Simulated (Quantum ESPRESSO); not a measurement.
# O K-edge XANES of Nd2O3 (P-3m1), part 5 of 5

Wanted: the O K-edge spectrum of Nd2O3 (P-3m1), site by site, with its photon-energy scale.

Quantum ESPRESSO 7.5; X-ray absorption near-edge structure, plane-wave PAW LDA, one-electron final states by a Lanczos continued fraction.

So far. Step 15 (Spectrum with FCH, O atom 4): The hole costs E(hole) − E(ground) = 521.68 eV, and the lowest empty level of the hole cell lies at 13.15 eV, which puts the zero at 534.83 eV. With the free-atom term of -8.83 eV for this edge, the photon energy is 526.00 eV. Step 19 (Spectrum with HCH, O atom 3): Against the first run the r.m.s. difference is 17 %. A shift of +0.2 eV leaves 9 %. The highest intensity below 16 eV goes from 1.1 eV (2.42) to 1.5 eV (2.18).

### Step 21. Cell with FCH, O atom 3

Level of this step: plane-wave PAW DFT, LDA, scalar-relativistic, self-consistent field (Quantum ESPRESSO).

A smaller cell brings the holes closer; here they are 3.8 Å apart.

Changed against the first core-hole run: supercell atoms from 15 to 5.

scf.in reads:

```
&control
   calculation='scf', prefix='x', pseudo_dir='../pp', outdir='tmp', tprnfor=.true.
/
&system
   ibrav=0, nat=5, ntyp=3, nbnd=24
   ecutwfc=50, ecutrho=360
   occupations='fixed'
   tot_charge=1
/
&electrons
   conv_thr=5.0e-08, electron_maxstep=120
   mixing_beta=0.5
/
ATOMIC_SPECIES
Nd 1.0 Nd.lda-spdn-kjpaw.UPF
O0 1.0 O.lda-n-kjpaw-1sch.UPF
O 1.0 O.lda-n-kjpaw.UPF
CELL_PARAMETERS angstrom
  -1.92358116 -3.33174031 0.00000000
  -3.84716233 0.00000000 0.00000000
  0.00000000 0.00000000 -6.02041543
ATOMIC_POSITIONS crystal
Nd   0.33333333 0.33333333 0.75213994
Nd   0.66666667 0.66666667 0.24786006
O0   0.00000000 0.00000000 0.00000000
O    0.33333333 0.33333333 0.35483716
O    0.66666667 0.66666667 0.64516284
K_POINTS automatic
5 5 3 0 0 0
```

Started as:

```
$ OMP_NUM_THREADS=1 mpirun --oversubscribe --bind-to none -np 4 pw.x -nk 4 -in scf.in > scf.out
```

What it wrote:

```text
     [... banner and references ...]
[banner, memory and clock lines left out]
using ibrav=0 with symmetry is DISCOURAGED, use correct ibrav instead

     G-vector sticks info

     bravais-lattice index     =            0
     lattice parameter (alat)  =       7.2701  a.u.
     unit-cell volume          =     520.7565 (a.u.)^3
     number of atoms/cell      =            5
     number of atomic types    =            3
     number of electrons       =        40.00
[...]
Forces acting on atoms (cartesian axes, Ry/au):

     atom    1 type  1   force =     0.00000000    0.00000000    0.09269689
     atom    2 type  1   force =    -0.00000000    0.00000000   -0.09269689
     atom    3 type  2   force =    -0.00000000    0.00000000    0.00000000
     atom    4 type  3   force =     0.00000000    0.00000000    0.03204688
     atom    5 type  3   force =    -0.00000000   -0.00000000   -0.03204688

     Total force =     0.138706     Total SCF correction =     0.000249

     XML data file, charge density, pseudopotentials, collected wavefunctions
[key lines of the parts left out:]
!    total energy              =   -1105.44809361 Ry
convergence has been achieved in  13 iterations
```

Run time: 8.5 s. Hardware: 4 MPI ranks of AMD EPYC 9R14 (Zen 4), shared host; peak memory 0.14 GiB; 33 s of CPU time.

### Step 22. Spectrum with FCH, O atom 3

Changed against the first core-hole run: supercell atoms from 15 to 5.

xspectra.in reads:

```
&input_xspectra
   calculation='xanes_dipole', edge='K'
   prefix='x', outdir='tmp', xiabs=2, xe0=11.4673
   xonly_plot=.false., x_save_file='xanes.sav'
   xniter=3000, xcheck_conv=20, xerror=0.005
   xcoordcrys=.false., xepsilon(1)=1, xepsilon(2)=0, xepsilon(3)=0
/
&plot
   xnepoint=413, xemin=-10, xemax=45, terminator=.true., cut_occ_states=.true.
   xgamma=0.4
/
&pseudos
   filecore='../O.wfc'
/
&cut_occ
   cut_desmooth=0.1, cut_stepl=0.05, cut_stepu=0.05, cut_ierror=1e-5
/
7 7 4 0 0 0
```

Started as:

```
$ OMP_NUM_THREADS=1 mpirun --oversubscribe --bind-to none -np 4 xspectra.x -nk 4 -in xspectra.in > xspectra.out
```

What it wrote:

```text
     [... banner and references ...]
Reading input_file

     calculation: xanes_dipole

     xepsilon  [cartesian coordinates]:   1.000000   0.000000   0.000000

     xonly_plot: FALSE
        => complete calculation: Lanczos + spectrum plot

     filecore (core-wavefunction file): ../O.wfc

     main plot parameters:
        cut_occ_states: TRUE
        gamma_mode:  constant
        -> using xgamma [eV]:  0.40
        xemin [eV]: -10.00
        xemax [eV]:  45.00
        xnepoint:  413
        xe0 [eV]:  11.467300 (energy zero read in input file)

[...]
Results of STEP 1 successfully written in x_save_file
     x_save_file name:
     ->  xanes.sav
     x_save_file version:  2

     ... End STEP 1 ...

     ... Begin STEP 2 ...

     The spectrum is calculated using the following parameters:
        xe0 [eV]:   11.4673
        the occupied states are elimintate from the spectrum
        xemin [eV]: -10.00
        xemax [eV]:  45.00
        xnepoint:  413
        constant broadening parameter [eV]:    0.400
        Core level energy [eV]:  -543.1
         (from electron binding energy of neutral atoms in X-ray data booklet)

     Cross-section successfully written in xanes.dat

     ... End STEP 2 ...

                                END JOB XSpectra
```

The job ended after 37 s (4 MPI ranks; peak memory 0.12 GiB).

These settings depart from the first run's and aren't meant as converged.

The scaled spectrum changes by 10 % r.m.s. Another feature, at 5.4 eV (1.95), becomes the highest below 16 eV; the one at 1.1 eV (2.42) is now at 1.1 eV (1.94).

| E (eV) | first run | this run |
| --- | --- | --- |
| -2.0 | 0.08 | 0.09 |
| -0.5 | 0.24 | 0.28 |
| 1.0 | 2.24 | 1.93 |
| 2.5 | 1.68 | 1.50 |
| 4.0 | 1.34 | 1.40 |
| 5.5 | 1.89 | 1.91 |
| 7.0 | 0.75 | 0.88 |
| 8.5 | 0.89 | 0.97 |
| 10.0 | 0.47 | 0.46 |
| 11.5 | 0.61 | 0.61 |
| 13.0 | 0.67 | 0.75 |
| 14.5 | 0.85 | 0.83 |
| 16.0 | 0.61 | 0.67 |
| 17.5 | 0.98 | 0.90 |
| 19.0 | 0.89 | 0.93 |
| 20.5 | 0.93 | 1.00 |
| 22.0 | 0.88 | 0.86 |
| 23.5 | 0.59 | 0.67 |
| 25.0 | 0.48 | 0.44 |
| 26.5 | 0.41 | 0.42 |
| 28.0 | 0.47 | 0.42 |
| 29.5 | 0.60 | 0.62 |
| 31.0 | 0.73 | 0.76 |

### Step 23. What the core hole does

Both curves are counted from their own zero, so only the shift of weight within the empty states shows.

```
E (eV)  no hole   FCH
  -2.0     0.07  0.08
  -1.0     0.11  0.15
   0.0     0.26  0.47
   1.0     0.98  2.24
   2.0     1.81  1.56
   3.0     1.46  1.29
   4.0     1.24  1.34
   5.0     1.81  1.65
   6.0     2.05  1.38
   7.0     1.12  0.75
   8.0     1.02  0.89
   9.0     1.05  0.70
  10.0     0.57  0.47
  11.0     0.57  0.54
  12.0     0.58  0.67
  13.0     0.66  0.67
  14.0     0.68  0.80
  15.0     0.77  0.81
  16.0     0.61  0.61
  17.0     0.61  0.79
  18.0     0.86  1.10
  19.0     0.84  0.89
  20.0     0.88  0.99
  21.0     0.94  0.93
  22.0     0.86  0.88
  23.0     0.80  0.69
  24.0     0.62  0.54
  25.0     0.50  0.48
  26.0     0.39  0.39
  27.0     0.40  0.40
  28.0     0.37  0.47
  29.0     0.43  0.58
  30.0     0.48  0.68
  31.0     0.52  0.73
  32.0     0.61  0.79
```

With each curve scaled to its own mean, the area from −2 to 6 eV with the hole is 9.7 against 8.7, and the centre of weight from −1 to 20 eV moves by -0.0 eV (first and strongest maxima below 20 eV: 1.7 eV (1.94), 5.0 eV (1.81) and 6.2 eV (2.09) without the hole, 1.1 eV (2.42), 2.5 eV (1.69) and 5.5 eV (1.89) with it); the shape changes all the same, by 28 % r.m.s.

### Step 24. The sites side by side

| atom | surroundings | onset shift (eV) | energy of the highest intensity below 16 eV |
| --- | --- | --- | --- |
| 3 | 6 Nd at 2.68 Å (octahedral, site symmetry -3m) | +0.00 | 1.1 |
| 4 | 3 Nd at 2.31 Å and 1 Nd at 2.39 Å (distorted tetrahedral, site symmetry 3m) | +0.06 | 4.8 |

On one energy scale, from the first site's zero:

```
E (eV)  atom 3  atom 4
  -2.0    0.08    0.08
  -1.0    0.15    0.15
   0.0    0.47    0.61
   1.0    2.24    1.41
   2.0    1.56    1.07
   3.0    1.29    1.12
   4.0    1.34    1.50
   5.0    1.65    2.44
   6.0    1.38    1.10
   7.0    0.75    0.73
   8.0    0.89    0.60
   9.0    0.70    0.86
  10.0    0.47    0.89
  11.0    0.54    1.25
  12.0    0.67    0.96
  13.0    0.67    0.82
  14.0    0.80    0.84
  15.0    0.81    0.86
  16.0    0.61    0.64
  17.0    0.79    0.68
  18.0    1.10    0.73
  19.0    0.89    0.73
  20.0    0.99    0.78
  21.0    0.93    0.88
  22.0    0.88    1.13
  23.0    0.69    0.99
  24.0    0.54    0.83
  25.0    0.48    0.67
  26.0    0.39    0.58
  27.0    0.40    0.58
  28.0    0.47    0.60
  29.0    0.58    0.59
  30.0    0.68    0.66
  31.0    0.73    0.70
  32.0    0.79    0.63
```

### Step 25. Outcome

```yaml
absorber_and_edge: O K, atom 3 of the ground-state input (counted from 1)
surroundings: 6 Nd at 2.68 Å (octahedral, site symmetry -3m)
highest_intensity_below_16_ev: 1.1 eV above the zero, height 2.42
photon_energy_of_the_zero_with_the_added_terms: 525.9 eV (raw 534.8 eV; LDA puts this hole about 4 eV below PBE, itself good to a few eV)
```

In words: The O K edge of atom 3, with 6 Nd at 2.68 Å (octahedral, site symmetry -3m), has its highest intensity of the first 16 eV at 1.1 eV above the zero, near 527 eV in photon energy (LDA puts this hole about 4 eV below PBE, itself good to a few eV), 2.4 times the mean level of the first 20 eV (Lorentzian half width 0.4 eV). The O K spectra of the 2 sites differ in shape by up to 32 % r.m.s. after the best shift, and their zeros spread over 0.06 eV. With each curve scaled to its own mean, the area from −2 to 6 eV with the hole is 9.7 against 8.7, and the centre of weight from −1 to 20 eV moves by -0.0 eV (first and strongest maxima below 20 eV: 1.7 eV (1.94), 5.0 eV (1.81) and 6.2 eV (2.09) without the hole, 1.1 eV (2.42), 2.5 eV (1.69) and 5.5 eV (1.89) with it); the shape changes all the same, by 28 % r.m.s. Changing the core hole from full to half alters the shape by 17 % r.m.s., a modest effect on the whole. A cell with holes 3.8 Å apart changes the curve by 10 % r.m.s. (10 % after the best shift). At the O K edge of atom 3 polarisation matters most near 1.1 eV, where the curves differ by 2.1 on this scale. The run has no spin polarisation, although Nd can carry a moment. Lanthanide 4f electrons are frozen in the core. The structure is a computed Materials Project entry and may be a hypothetical form.

[Banner, clock and machine lines of the logs are left out without a mark of their own.]

[Logs are printed without paths, hosts, clocks, repeated set-up lines and the standing remarks that a program may print on its own settings, such as how far it seeks lower states.]

[Hosts, paths, dates, database ids (printed as entryN), source tags and the programs' standing remarks are cut or masked in the printed files.]

[Lists of maxima count a maximum above −3 eV only where it reaches 4 % of the highest in the window and stands out from its surroundings by 2 % of it (1.5 % where it reaches 55 %); shoulders and weaker maxima are passed over, and of the rest the first, up to two pre-edge ones and the few strongest are named.]
